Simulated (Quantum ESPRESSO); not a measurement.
Entries from a set of simulations; values are calculated unless marked as measured.

```xyz
2
Lattice="-2.805 0.000 2.805 0.000 2.805 2.805 -2.805 2.805 0.000" Properties=species:S:1:pos:R:3 pbc="T T T" subject="GaAs (F-43m): modes at Γ and the response to a field" method="DFT LDA, scalar-relativistic, plane waves, GBRV ultrasoft pseudopotentials" program="Quantum ESPRESSO 7.5" settings_of_one_run="cutoff 50 Ry, 10×10×10 k-mesh, fixed occupations, response threshold 1.00e-18, field response on, q point (0, 0, 0)" notes="The field response is not converged in its k mesh. ε∞, the Born charges and what follows from them are probably not converged in the k mesh. These are harmonic frequencies at zero temperature: anharmonic shifts and linewidths and thermal expansion are left out." space_group_after_relaxation="F-43m" volume_per_atom="22.1 Å³" gap_on_the_k_mesh="0.466 eV" highest_optical_zone_centre_mode_no_lo_to_term="270 cm⁻¹" highest_mode_moved_by_the_lo_to_term_probably_not_converged_in_the_k_mesh="280.9 cm⁻¹" mean_high_frequency_dielectric_constant_probably_not_converged_in_the_k_mesh="23.3" largest_born_charge_in_size_third_of_the_trace_probably_not_converged_in_the_k_mesh="2.19 e" mean_static_dielectric_constant_probably_not_converged_in_the_k_mesh="25.2" imaginary_optical_modes_at_the_zone_centre_no_q_mesh_in_this_session="none"
Ga    0.000    0.000    0.000
As   -1.402    1.402    1.402
```

Wall times in the study that this comes from, which may hold more runs than are used here (LDA, GaAs, 2 atoms), on shared hosts:

| program | run | k-mesh | cutoff | hardware | runs | wall time |
| --- | --- | --- | --- | --- | --- | --- |
| Quantum ESPRESSO's pw.x | SCF | 6×6×6 | 50 Ry | 4 MPI ranks of Arm Neoverse V1 | 1 | 5 s |
| Quantum ESPRESSO's pw.x | cell relaxation | 12×12×12 | 60 Ry | 4 MPI ranks of Arm Neoverse V1 | 1 | 97 s |
| Quantum ESPRESSO's pw.x | SCF | 10×10×10 | 50 Ry | 4 MPI ranks of Arm Neoverse V1 | 7 | 13 to 26 s each |
| Quantum ESPRESSO's ph.x | phonons by linear response | 10×10×10 | 50 Ry | 4 MPI ranks of Arm Neoverse V1 | 5 | 4.7 to 5.9 min each |
| Quantum ESPRESSO's dynmat.x | zone-centre modes, IR and Raman | 10×10×10 | 50 Ry | 1 thread of Arm Neoverse V1 | 3 | 0.45 s each |
| Quantum ESPRESSO's dynmat.x | zone-centre modes, IR and Raman (altered settings) | 10×10×10 | 50 Ry | 1 thread of Arm Neoverse V1 | 1 | 0.45 s |

Each time is that of one step. Some steps read the files of earlier runs, which need not all be listed here.

[Host names and launcher messages were left out of these logs when they were recorded.]

[Logs are printed without paths, hosts, clocks, repeated set-up lines and the standing remarks that a program may print on its own settings, such as how far it seeks lower states.]

[Hosts, paths, dates, database ids (printed as entryN), source tags and the programs' standing remarks are cut or masked in the printed files.]
